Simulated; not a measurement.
# Calculated records

**Collinear magnetic orders of KFeSe2**

The structure is monoclinic, space group C2/c (No. 15). The conventional cell has a = 7.334 Å, b = 11.481 Å, c = 5.550 Å, α = 90.00°, β = 112.39°, γ = 90.00°. Nearest to K lie 8 Se at 3.42 to 3.53 Å. Fe has 4 Se at 2.33 to 2.35 Å nearest. Nearest to Se lie 2 Fe at 2.33 to 2.35 Å and 4 K at 3.42 to 3.53 Å. Farther neighbours and most contacts between anions are not listed.

```xyz
8
Lattice="3.6671 -5.7407 0.0000 3.6671 5.7407 0.0000 -2.1140 0.0000 5.1314" Properties=species:S:1:pos:R:3 pbc="T T T"
K     2.0816    1.5719    3.8485
K     3.1386   -1.5719    1.2828
Fe    2.0816   -5.6962    3.8485
Fe    3.1386    5.6962    1.2828
Se    1.2419    1.3149    0.5404
Se    5.0354    1.3149    2.0253
Se    3.9784   -1.3149    4.5910
Se    0.1849   -1.3149    3.1060
```

| Item | Value |
| --- | --- |
| method | PBEsol with U = 4.5 eV on Fe d; plane-wave spin-polarised DFT, collinear, default PAW files, self-consistent single point (and 2 further levels or steps) |
| program | unnamed code |
| settings of one run | cutoff 420 eV, 6×6×6 k-mesh, Fermi-Dirac occupations, smearing width 0.1 eV, start orbitals atoms, PAW set soft 2 |
| cost | 5 runs, 22 min in all on 4 threads of Intel Xeon 6975P-C (Granite Rapids), shared host (the runs of this entry) |
| notes | In doubt: couplings from runs with rigid moments are approximate, which bears on exchange couplings and what follows from them. The program’s warnings: specified occupation not kept and symmetry narrowed by occupation matrices. Functional: PBEsol with U = 4.5 eV on Fe d. The cell is a computed entry of a database, at its computed volume; whether it is the phase that this substance takes at low temperature was not checked, so the results belong to this structure alone. |
| lowest state found | antiferromagnetic (initial antiferro +−) |
| largest site moment in that state | 3.33 μB |
| net moment a cell in that state | 0 μB |
| next state | ferromagnetic, 280 meV a magnetic atom higher |

Of the runs that finished, the antiferromagnetic state from the start «antiferro +−» lies lowest, with moments up to 3.33 μB, 280 meV a magnetic atom below the next, a ferromagnetic state. Some runs did not keep the orbital occupations they were started from; how far that moves their energies was not tested.

[Logs and program files are shortened in this print: banners, set-up blocks, solver, clock and traceback lines can be left out without a mark of their own.]

[Logs are printed without paths, hosts, clocks, repeated set-up lines and the standing remarks that a program may print on its own settings, such as how far it seeks lower states.]

[Hosts, paths, dates, database ids (printed as entryN), source tags and the programs' standing remarks are cut or masked in the printed files.]

[Where a cell is said to come from a database of computed structures, the database is the Materials Project.]
